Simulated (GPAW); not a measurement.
Consider Li2Se (Fm-3m).

```cif
data_structure
_symmetry_space_group_name_H-M 'P 1'
_symmetry_Int_Tables_number 1
_cell_length_a 4.2462
_cell_length_b 4.2462
_cell_length_c 4.2462
_cell_angle_alpha 60.000
_cell_angle_beta 60.000
_cell_angle_gamma 60.000
_cell_volume 54.14
loop_
_atom_site_label
_atom_site_type_symbol
_atom_site_fract_x
_atom_site_fract_y
_atom_site_fract_z
_atom_site_occupancy
Se1 Se 0.00000 0.00000 0.00000 1
Li2 Li 0.75000 0.75000 0.75000 1
Li3 Li 0.25000 0.25000 0.25000 1
```

Absorber: atom 1, with 8 Li at 2.60 Å (cubic, site symmetry m-3m). Method: GPAW, LDA, full core hole (charged cell), 18-atom cell with 7.4 Å between holes, 2×2×2 k points, dipole transitions, Gaussian full width 2.33 eV up to 4 eV, rising linearly to 3.5 eV at 25 eV.

Question: Predict the near-edge structure at the Se K edge.

Main maxima up to 30 eV above the zero (height): 4.6 eV (1.87), 11.6 eV (1.06) and 21.8 eV (0.84). A K edge sees empty p states on the absorber. 

The Se K spectrum (energy from the lowest empty level; intensity scaled to a mean of 1 over the first 20 eV):

```tsv
E (eV)	intensity
-2.0	0.00
-1.0	0.01
0.0	0.10
1.0	0.46
2.0	0.92
3.0	1.32
4.0	1.76
5.0	1.85
6.0	1.62
7.0	1.37
8.0	1.03
9.0	0.75
10.0	0.82
11.0	1.03
12.0	1.04
13.0	0.92
14.0	0.84
15.0	0.75
16.0	0.69
17.0	0.73
18.0	0.79
19.0	0.79
20.0	0.78
21.0	0.82
22.0	0.84
23.0	0.79
24.0	0.71
25.0	0.68
26.0	0.72
27.0	0.80
28.0	0.85
29.0	0.91
30.0	1.00
31.0	1.13
```

The script folds with a Gaussian, whereas the core hole's own line is a Lorentzian, so the onset is too steep and the first peak too high. The mesh is coarse (0.52 Å⁻¹ between points), so small maxima may be mesh ripples. The structure is a published determination, not relaxed.

Run times and hardware (GPAW, LDA, Li2Se, cutoff 500 eV), all on 4 MPI ranks of Arm Neoverse V2, shared host:

| run | atoms | k-mesh | spectrum's k-mesh | empty bands | core hole | wall time |
| --- | --- | --- | --- | --- | --- | --- |
| SCF | 3 | 7×7×7 | – | – | – | 4.2 s |
| core-level spectrum | 18 | 2×2×2 | 2×2×2 | 196 | FCH | 1.7 min |

[Banner, clock and machine lines of the logs are left out without a mark of their own.]

[Logs are printed without paths, hosts, clocks, repeated set-up lines and the standing remarks that a program may print on its own settings, such as how far it seeks lower states.]

[Hosts, paths, dates, database ids (printed as entryN), source tags and the programs' standing remarks are cut or masked in the printed files.]

[Lists of maxima count a maximum above −3 eV only where it reaches 4 % of the highest in the window and stands out from its surroundings by 2 % of it (1.5 % where it reaches 55 %); shoulders and weaker maxima are passed over, and of the rest the first, up to two pre-edge ones and the few strongest are named.]
